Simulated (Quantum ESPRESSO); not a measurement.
# BAs: band edges, effective masses and transport, part 4 of 5

Aim: where do the bands of BAs have their extrema, how heavy are electrons and holes, and what Seebeck coefficient follows?

Quantum ESPRESSO 7.5; DFT LDA, scalar-relativistic, plane waves, GBRV ultrasoft pseudopotentials.

So far. Step 2 (A first look on a coarse mesh): The cell starts stretched (-5.9 GPa), and the mesh shows a gap of 1.08 eV. Step 4 (Ground state): At this level the gap is 1.08 eV on the k-mesh of the self-consistent run, which can miss the band edges. The relaxed cell has a = 3.341, c = 5.531 Å (conventional setting).

## Step 5: Bands over the whole zone

Transport needs the bands over the whole zone. They are solved at fixed density on 24×24×10 points, with empty bands.

Input file nscf.in:

```
&CONTROL
  verbosity = 'high'
  calculation = 'nscf'
  prefix      = 'x'
  outdir      = './tmp'
  pseudo_dir  = './pseudo'
/
&SYSTEM
  nbnd = 18
  ibrav       = 0
  nat         = 4
  ntyp        = 2
  ecutwfc     = 40.0
  ecutrho     = 240.0
  occupations = 'fixed'
/
&ELECTRONS
  diago_full_acc = .true.
  diago_thr_init = 1.0d-9
  conv_thr         = 1.0d-12
  mixing_beta      = 0.7
  electron_maxstep = 100
/
ATOMIC_SPECIES
 B      10.8100  B.upf
 As     74.9216  As.upf
CELL_PARAMETERS angstrom
     3.340624229    0.000000000    0.000000000
    -1.670312115    2.893065447    0.000000000
     0.000000000    0.000000000    5.531452361
ATOMIC_POSITIONS crystal
 B      0.333333333   0.666666667   0.374548370
 B      0.666666667   0.333333333   0.874548370
 As     0.333333333   0.666666667   0.000450630
 As     0.666666667   0.333333333   0.500450630
K_POINTS automatic
 24 24 10 0 0 0
```

On the command line:

```console
OMP_NUM_THREADS=1 mpirun -n 4 pw.x -nk 4 -in nscf.in > nscf.out
```

The program printed:

```text
[banner, memory and clock lines left out]
Program PWSCF v.7.5

     Atomic positions and unit cell read from directory:
     ./tmp/x.save/

     Message from routine setup:
     using ibrav=0 with symmetry is DISCOURAGED, use correct ibrav instead

     G-vector sticks info

     bravais-lattice index     =            0
     lattice parameter (alat)  =       6.3129  a.u.
     unit-cell volume          =     360.7627 (a.u.)^3
     number of atoms/cell      =            4
     number of atomic types    =            2
     number of electrons       =        16.00
     number of Kohn-Sham states=           18
     kinetic-energy cutoff     =      40.0000  Ry
     charge density cutoff     =     240.0000  Ry
     Exchange-correlation= SLA  PZ   NOGX NOGC
                           (   1   1   0   0   0   0   0)

     celldm(1)=   6.312865  celldm(2)=   0.000000  celldm(3)=   0.000000
     celldm(4)=   0.000000  celldm(5)=   0.000000  celldm(6)=   0.000000

     crystal axes: (cart. coord. in units of alat)
               a(1) = (   1.000000   0.000000   0.000000 )
               a(2) = (  -0.500000   0.866025   0.000000 )
               a(3) = (   0.000000   0.000000   1.655814 )

     reciprocal axes: (cart. coord. in units 2 pi/alat)
               b(1) = (  1.000000  0.577350 -0.000000 )
               b(2) = (  0.000000  1.154701  0.000000 )
               b(3) = (  0.000000 -0.000000  0.603933 )

     PseudoPot. # 1 for B  read from file:
     ./pseudo/B.upf
     Pseudo is Ultrasoft + core correction, Zval =  3.0
     Using radial grid of  781 points,  4 beta functions with:
                l(1) =   0
                l(2) =   0
                l(3) =   1
                l(4) =   1
     Q(r) pseudized with  8 coefficients,  rinner =    1.100   1.100   1.100

     PseudoPot. # 2 for As read from file:
     ./pseudo/As.upf
     Pseudo is Ultrasoft + core correction, Zval =  5.0
     Using radial grid of  875 points,  6 beta functions with:
                l(1) =   0
                l(2) =   0
                l(3) =   1
                l(4) =   1
                l(5) =   2
                l(6) =   2
     Q(r) pseudized with  8 coefficients,  rinner =    1.300   1.300   1.300
                                                       1.300   1.300

     atomic species   valence    mass     pseudopotential
     B                 3.00    10.81000     B ( 1.00)
     As                5.00    74.92160     As( 1.00)

     12 Sym. Ops. (no inversion) found ( 6 have fractional translation)

   Cartesian axes

     site n.     atom                  positions (alat units)
         1        B      tau(   1) = (  -0.0000000   0.5773503   0.6201824  )
         2        B      tau(   2) = (   0.5000000   0.2886751   1.4480894  )
         3        As     tau(   3) = (  -0.0000000   0.5773503   0.0007462  )
         4        As     tau(   4) = (   0.5000000   0.2886751   0.8286532  )

   Crystallographic axes

     site n.     atom                  positions (cryst. coord.)
         1        B      tau(   1) = (  0.3333333  0.6666667  0.3745484  )
         2        B      tau(   2) = (  0.6666667  0.3333333  0.8745484  )
         3        As     tau(   3) = (  0.3333333  0.6666667  0.0004506  )
         4        As     tau(   4) = (  0.6666667  0.3333333  0.5004506  )

     number of k points=   366
                       cart. coord. in units 2pi/alat
        k(    1) = (   0.0000000   0.0000000   0.0000000), wk =   0.0003472
        k(    2) = (   0.0000000   0.0000000   0.0603933), wk =   0.0006944
        k(    3) = (   0.0000000   0.0000000   0.1207865), wk =   0.0006944
        k(    4) = (   0.0000000   0.0000000   0.1811798), wk =   0.0006944
        k(    5) = (   0.0000000   0.0000000   0.2415730), wk =   0.0006944
        k(    6) = (   0.0000000   0.0000000  -0.3019663), wk =   0.0003472
        [...]

                       cryst. coord.
        k(    1) = (   0.0000000   0.0000000   0.0000000), wk =   0.0003472
        k(    2) = (   0.0000000   0.0000000   0.1000000), wk =   0.0006944
        k(    3) = (   0.0000000   0.0000000   0.2000000), wk =   0.0006944
        k(    4) = (   0.0000000   0.0000000   0.3000000), wk =   0.0006944
        k(    5) = (   0.0000000   0.0000000   0.4000000), wk =   0.0006944
        k(    6) = (   0.0000000   0.0000000  -0.5000000), wk =   0.0003472
        [...]

     Dense  grid:    22647 G-vectors     FFT dimensions: (  32,  32,  54)

     Smooth grid:    12325 G-vectors     FFT dimensions: (  25,  25,  48)

     Dynamical RAM for                 wfc:       0.42 MB

     Dynamical RAM for     wfc (w. buffer):       0.42 MB

     Dynamical RAM for           str. fact:       0.69 MB

     Dynamical RAM for           local pot:       0.00 MB

     Dynamical RAM for          nlocal pot:       1.22 MB

     Dynamical RAM for                qrad:       2.49 MB

     Dynamical RAM for          rho,v,vnew:       2.30 MB

     Dynamical RAM for           G-vectors:       1.39 MB

     Dynamical RAM for          h,s,v(r/c):       0.06 MB

     Dynamical RAM for          <psi|beta>:       0.01 MB

     Dynamical RAM for                 psi:       0.85 MB

     Dynamical RAM for                hpsi:       0.85 MB

     Dynamical RAM for                spsi:       0.85 MB

     Dynamical RAM for      wfcinit/wfcrot:       0.85 MB

     Dynamical RAM for           addusdens:      16.50 MB

     The potential is recalculated from file :
     ./tmp/x.save/charge-density

     Starting wfcs are   16 randomized atomic wfcs +    2 random wfcs

     Band Structure Calculation
     Davidson diagonalization with overlap

     Computing kpt #:     1  of    92 on this pool

     Computing kpt #:     2  of    92 on this pool

     Computing kpt #:     3  of    92 on this pool

     Computing kpt #:     4  of    92 on this pool

     Computing kpt #:     5  of    92 on this pool

     Computing kpt #:     6  of    92 on this pool

     Computing kpt #:     7  of    92 on this pool

     Computing kpt #:     8  of    92 on this pool

     Computing kpt #:     9  of    92 on this pool

     Computing kpt #:    10  of    92 on this pool

     Computing kpt #:    11  of    92 on this pool

     Computing kpt #:    12  of    92 on this pool

     Computing kpt #:    13  of    92 on this pool

     Computing kpt #:    14  of    92 on this pool

     Computing kpt #:    15  of    92 on this pool

     Computing kpt #:    16  of    92 on this pool

[...]
Computing kpt #:    85  of    92 on this pool

     Computing kpt #:    86  of    92 on this pool

     Computing kpt #:    87  of    92 on this pool

     Computing kpt #:    88  of    92 on this pool

     Computing kpt #:    89  of    92 on this pool

     Computing kpt #:    90  of    92 on this pool

     Computing kpt #:    91  of    92 on this pool

     Computing kpt #:    92  of    92 on this pool

     ethr =  1.00E-09,  avg # of iterations = 50.1

     End of band structure calculation

          k = 0.0000 0.0000 0.0000 (  1521 PWs)   bands (ev):

    -6.9553  -4.1094  -0.2811   6.7501   6.7501   8.4792   8.8747   8.8747
    11.1497  11.5978  11.5978  11.9757  14.1845  14.6425  14.6425  17.6073
    18.8184  18.8184

          k = 0.0000 0.0000 0.0604 (  1539 PWs)   bands (ev):

    -6.9143  -4.2629  -0.0456   6.7855   6.7855   8.0602   8.7845   8.7845
    11.1784  11.6861  11.6861  12.1569  14.2962  14.5448  14.5448  17.6720
    18.9481  18.9481

          k = 0.0000 0.0000 0.1208 (  1569 PWs)   bands (ev):

    -6.7918  -4.6364   0.5729   6.8909   6.8909   7.0997   8.5493   8.5493
    11.2637  11.9213  11.9213  12.3402  14.2796  14.2796  14.7319  17.8495
    18.8400  19.3303

          k = 0.0000 0.0000 0.1812 (  1551 PWs)   bands (ev):

    -6.5893  -5.0921   1.4336   5.9426   7.0630   7.0630   8.2365   8.2365
    11.4033  12.2500  12.2500  12.2704  13.9071  13.9071  15.4773  18.1207
    18.4119  19.9459

     [... levels at further points cut ...]
          k = 0.3333 0.5774-0.3020 (  1524 PWs)   bands (ev):

    -2.9474  -2.9474   0.2836   0.2836   2.5994   2.5994   5.9977   5.9977
    11.6369  11.6369  13.6951  13.6951  16.2584  16.2584  18.2247  18.2247
    18.5828  18.5828

     highest occupied, lowest unoccupied level (ev):     8.8747    9.9178

     XML data file, pseudopotentials, collected wavefunctions
```

The job ended after 30 s (4 MPI ranks of Intel Xeon Platinum 8488C (Sapphire Rapids), shared host; peak memory 0.08 GiB; 2 min of CPU time).

Numbers from this step:

* gap on the band mesh: 1.043 eV

## Step 6: Bands along a path

Eigenvalues along a path through the zone show the dispersion between the points of the mesh.

A path through the symmetry points, for the eye.

bands.in, as its differences from nscf.in of step 5:

```diff
@@ -2,3 +2,3 @@
   verbosity = 'high'
-  calculation = 'nscf'
+  calculation = 'bands'
   prefix      = 'x'
@@ -35,3 +35,12 @@
  As     0.666666667   0.333333333   0.500450630
-K_POINTS automatic
- 24 24 10 0 0 0
+K_POINTS crystal
+ 75
+   0.000000000  0.000000000  0.000000000 1
+   0.062500000  0.000000000  0.000000000 1
+   0.125000000  0.000000000  0.000000000 1
+   0.187500000  0.000000000  0.000000000 1
+   0.250000000  0.000000000  0.000000000 1
+   0.312500000  0.000000000  0.000000000 1
+   0.375000000  0.000000000  0.000000000 1
+   0.437500000  0.000000000  0.000000000 1
+      [... 67 more points cut here ...]
```

On the command line:

```console
OMP_NUM_THREADS=1 mpirun -n 4 pw.x -nk 4 -in bands.in > bands.out
```

The program printed:

```text
[banner, memory and clock lines left out]
Program PWSCF v.7.5

     Atomic positions and unit cell read from directory:
     ./tmp/x.save/

     Message from routine setup:
     using ibrav=0 with symmetry is DISCOURAGED, use correct ibrav instead

     G-vector sticks info

     bravais-lattice index     =            0
     lattice parameter (alat)  =       6.3129  a.u.
     unit-cell volume          =     360.7627 (a.u.)^3
     number of atoms/cell      =            4
     number of atomic types    =            2
     number of electrons       =        16.00
     number of Kohn-Sham states=           18
     kinetic-energy cutoff     =      40.0000  Ry
     charge density cutoff     =     240.0000  Ry
     Exchange-correlation= SLA  PZ   NOGX NOGC
                           (   1   1   0   0   0   0   0)

     celldm(1)=   6.312865  celldm(2)=   0.000000  celldm(3)=   0.000000
     celldm(4)=   0.000000  celldm(5)=   0.000000  celldm(6)=   0.000000

     crystal axes: (cart. coord. in units of alat)
               a(1) = (   1.000000   0.000000   0.000000 )
               a(2) = (  -0.500000   0.866025   0.000000 )
               a(3) = (   0.000000   0.000000   1.655814 )

     reciprocal axes: (cart. coord. in units 2 pi/alat)
               b(1) = (  1.000000  0.577350 -0.000000 )
               b(2) = (  0.000000  1.154701  0.000000 )
               b(3) = (  0.000000 -0.000000  0.603933 )

     PseudoPot. # 1 for B  read from file:
     ./pseudo/B.upf
     Pseudo is Ultrasoft + core correction, Zval =  3.0
     Using radial grid of  781 points,  4 beta functions with:
                l(1) =   0
                l(2) =   0
                l(3) =   1
                l(4) =   1
     Q(r) pseudized with  8 coefficients,  rinner =    1.100   1.100   1.100

     PseudoPot. # 2 for As read from file:
     ./pseudo/As.upf
     Pseudo is Ultrasoft + core correction, Zval =  5.0
     Using radial grid of  875 points,  6 beta functions with:
                l(1) =   0
                l(2) =   0
                l(3) =   1
                l(4) =   1
                l(5) =   2
                l(6) =   2
     Q(r) pseudized with  8 coefficients,  rinner =    1.300   1.300   1.300
                                                       1.300   1.300

     atomic species   valence    mass     pseudopotential
     B                 3.00    10.81000     B ( 1.00)
     As                5.00    74.92160     As( 1.00)

     12 Sym. Ops. (no inversion) found ( 6 have fractional translation)

   Cartesian axes

     site n.     atom                  positions (alat units)
         1        B      tau(   1) = (  -0.0000000   0.5773503   0.6201824  )
         2        B      tau(   2) = (   0.5000000   0.2886751   1.4480894  )
         3        As     tau(   3) = (  -0.0000000   0.5773503   0.0007462  )
         4        As     tau(   4) = (   0.5000000   0.2886751   0.8286532  )

   Crystallographic axes

     site n.     atom                  positions (cryst. coord.)
         1        B      tau(   1) = (  0.3333333  0.6666667  0.3745484  )
         2        B      tau(   2) = (  0.6666667  0.3333333  0.8745484  )
         3        As     tau(   3) = (  0.3333333  0.6666667  0.0004506  )
         4        As     tau(   4) = (  0.6666667  0.3333333  0.5004506  )

     number of k points=    75
                       cart. coord. in units 2pi/alat
        k(    1) = (   0.0000000   0.0000000   0.0000000), wk =   0.0266667
        k(    2) = (   0.0625000   0.0360844   0.0000000), wk =   0.0266667
        k(    3) = (   0.1250000   0.0721688   0.0000000), wk =   0.0266667
        k(    4) = (   0.1875000   0.1082532   0.0000000), wk =   0.0266667
        k(    5) = (   0.2500000   0.1443376   0.0000000), wk =   0.0266667
        k(    6) = (   0.3125000   0.1804220   0.0000000), wk =   0.0266667
        [...]

                       cryst. coord.
        k(    1) = (   0.0000000   0.0000000   0.0000000), wk =   0.0266667
        k(    2) = (   0.0625000   0.0000000   0.0000000), wk =   0.0266667
        k(    3) = (   0.1250000   0.0000000   0.0000000), wk =   0.0266667
        k(    4) = (   0.1875000   0.0000000   0.0000000), wk =   0.0266667
        k(    5) = (   0.2500000   0.0000000   0.0000000), wk =   0.0266667
        k(    6) = (   0.3125000   0.0000000   0.0000000), wk =   0.0266667
        [...]

     Dense  grid:    22647 G-vectors     FFT dimensions: (  32,  32,  54)

     Smooth grid:    12325 G-vectors     FFT dimensions: (  25,  25,  48)

     Dynamical RAM for                 wfc:       0.42 MB

     Dynamical RAM for     wfc (w. buffer):       0.42 MB

     Dynamical RAM for           str. fact:       0.69 MB

     Dynamical RAM for           local pot:       0.00 MB

     Dynamical RAM for          nlocal pot:       1.22 MB

     Dynamical RAM for                qrad:       2.49 MB

     Dynamical RAM for          rho,v,vnew:       2.30 MB

     Dynamical RAM for           G-vectors:       1.39 MB

     Dynamical RAM for          h,s,v(r/c):       0.06 MB

     Dynamical RAM for          <psi|beta>:       0.01 MB

     Dynamical RAM for                 psi:       0.85 MB

     Dynamical RAM for                hpsi:       0.85 MB

     Dynamical RAM for                spsi:       0.85 MB

     Dynamical RAM for      wfcinit/wfcrot:       0.85 MB

     Dynamical RAM for           addusdens:      16.50 MB

     The potential is recalculated from file :
     ./tmp/x.save/charge-density

     Starting wfcs are   16 randomized atomic wfcs +    2 random wfcs

     Band Structure Calculation
     Davidson diagonalization with overlap

     Computing kpt #:     1  of    19 on this pool

     Computing kpt #:     2  of    19 on this pool

     Computing kpt #:     3  of    19 on this pool

     Computing kpt #:     4  of    19 on this pool

     Computing kpt #:     5  of    19 on this pool

     Computing kpt #:     6  of    19 on this pool

     Computing kpt #:     7  of    19 on this pool

     Computing kpt #:     8  of    19 on this pool

     Computing kpt #:     9  of    19 on this pool

     Computing kpt #:    10  of    19 on this pool

     Computing kpt #:    11  of    19 on this pool

     Computing kpt #:    12  of    19 on this pool

     Computing kpt #:    13  of    19 on this pool

     Computing kpt #:    14  of    19 on this pool

     Computing kpt #:    15  of    19 on this pool

     Computing kpt #:    16  of    19 on this pool

     Computing kpt #:    17  of    19 on this pool

     Computing kpt #:    18  of    19 on this pool

     Computing kpt #:    19  of    19 on this pool

     ethr =  1.00E-09,  avg # of iterations = 48.7

     End of band structure calculation

          k = 0.0000 0.0000 0.0000 (  1521 PWs)   bands (ev):

    -6.9553  -4.1094  -0.2811   6.7501   6.7501   8.4792   8.8747   8.8747
    11.1497  11.5978  11.5978  11.9757  14.1845  14.6425  14.6425  17.6073
    18.8184  18.8184

          k = 0.0625 0.0361 0.0000 (  1541 PWs)   bands (ev):

    -6.8968  -4.0570  -0.2306   6.2857   6.6094   8.3753   8.4738   8.7481
    11.3108  11.7373  11.7855  12.0542  14.3557  14.7864  14.8714  17.7111
    18.3137  18.6731

          k = 0.1250 0.0722 0.0000 (  1557 PWs)   bands (ev):

    -6.7224  -3.9023  -0.0827   5.2489   6.2586   7.5052   8.0817   8.4257
    11.0876  12.2344  12.2520  12.6302  14.2002  15.4919  15.6292  16.9585
    18.4486  18.5881

          k = 0.1875 0.1083 0.0000 (  1553 PWs)   bands (ev):

    -6.4348  -3.6537   0.1479   4.0599   5.8253   6.3162   7.6100   8.0181
    10.8141  12.4982  12.7896  13.3640  14.0716  16.1529  16.3680  16.8538
    18.1895  18.4508

     [... levels at further points cut ...]
          k = 0.3333 0.5774 0.0000 (  1524 PWs)   bands (ev):

    -3.1334  -3.1334   1.3657   1.3657   1.6124   3.9518   3.9518   4.1931
    10.0481  15.1034  15.1034  16.4725  16.4725  16.5808  17.6783  17.6783
    19.2429  19.2429

     XML data file, pseudopotentials, collected wavefunctions
```

It took 7.6 s on 4 MPI ranks; peak memory 0.08 GiB.

The electronic bands at the labelled points (eV, zero at the Fermi or highest occupied level of the dense run; v1 is the highest filled band, c1 the lowest empty one):

```csv
point,v4,v3,v2,v1,c1,c2,c3,c4
Γ,-2.12,-0.40,0.00,0.00,2.27,2.72,2.72,3.10
halfway,-3.79,-3.47,-1.87,-1.26,1.68,3.94,4.33,4.43
M,-6.30,-4.33,-4.11,-2.09,1.04,3.71,4.17,4.58
halfway,-6.34,-5.46,-4.23,-3.50,2.09,3.34,5.50,6.08
K,-7.26,-4.92,-4.92,-4.68,1.17,6.23,6.23,7.60
halfway,-4.79,-4.07,-2.24,-2.10,3.02,3.49,4.32,4.74
Γ,-2.12,-0.40,0.00,0.00,2.27,2.72,2.72,3.10
halfway,-1.91,-1.91,-0.48,-0.48,2.45,3.20,3.20,3.46
A,-1.29,-1.29,-1.29,-1.29,2.94,2.94,4.18,4.18
halfway,-3.98,-3.98,-2.59,-2.59,2.34,2.34,5.01,5.01
L,-3.44,-3.44,-3.38,-3.38,1.73,1.73,2.73,2.73
halfway,-5.09,-5.09,-3.05,-3.05,2.51,2.51,4.24,4.24
H,-6.28,-6.28,-2.88,-2.88,2.76,2.76,4.82,4.82
halfway,-3.89,-3.89,-3.59,-3.59,3.48,3.48,4.82,4.82
A,-1.29,-1.29,-1.29,-1.29,2.94,2.94,4.18,4.18
jump to L,-3.44,-3.44,-3.38,-3.38,1.73,1.73,2.73,2.73
halfway,-5.16,-4.09,-3.31,-2.57,1.29,2.16,3.62,4.91
M,-6.30,-4.33,-4.11,-2.09,1.04,3.71,4.17,4.58
jump to H,-6.28,-6.28,-2.88,-2.88,2.76,2.76,4.82,4.82
halfway,-7.00,-5.27,-3.90,-3.90,2.30,4.29,4.29,7.24
K,-7.26,-4.92,-4.92,-4.68,1.17,6.23,6.23,7.60
```

On this path the gap is indirect, 1.04 eV, with the valence top at Γ and the conduction bottom at M. The least direct gap is 2.27 eV.

(Part 4 of 5 ends here.)

[Launcher and loader lines and one remark on files are left out of these logs.]

[Logs are printed without paths, hosts, clocks, repeated set-up lines and the standing remarks that a program may print on its own settings, such as how far it seeks lower states.]

[Hosts, paths, dates, database ids (printed as entryN), source tags and the programs' standing remarks are cut or masked in the printed files.]
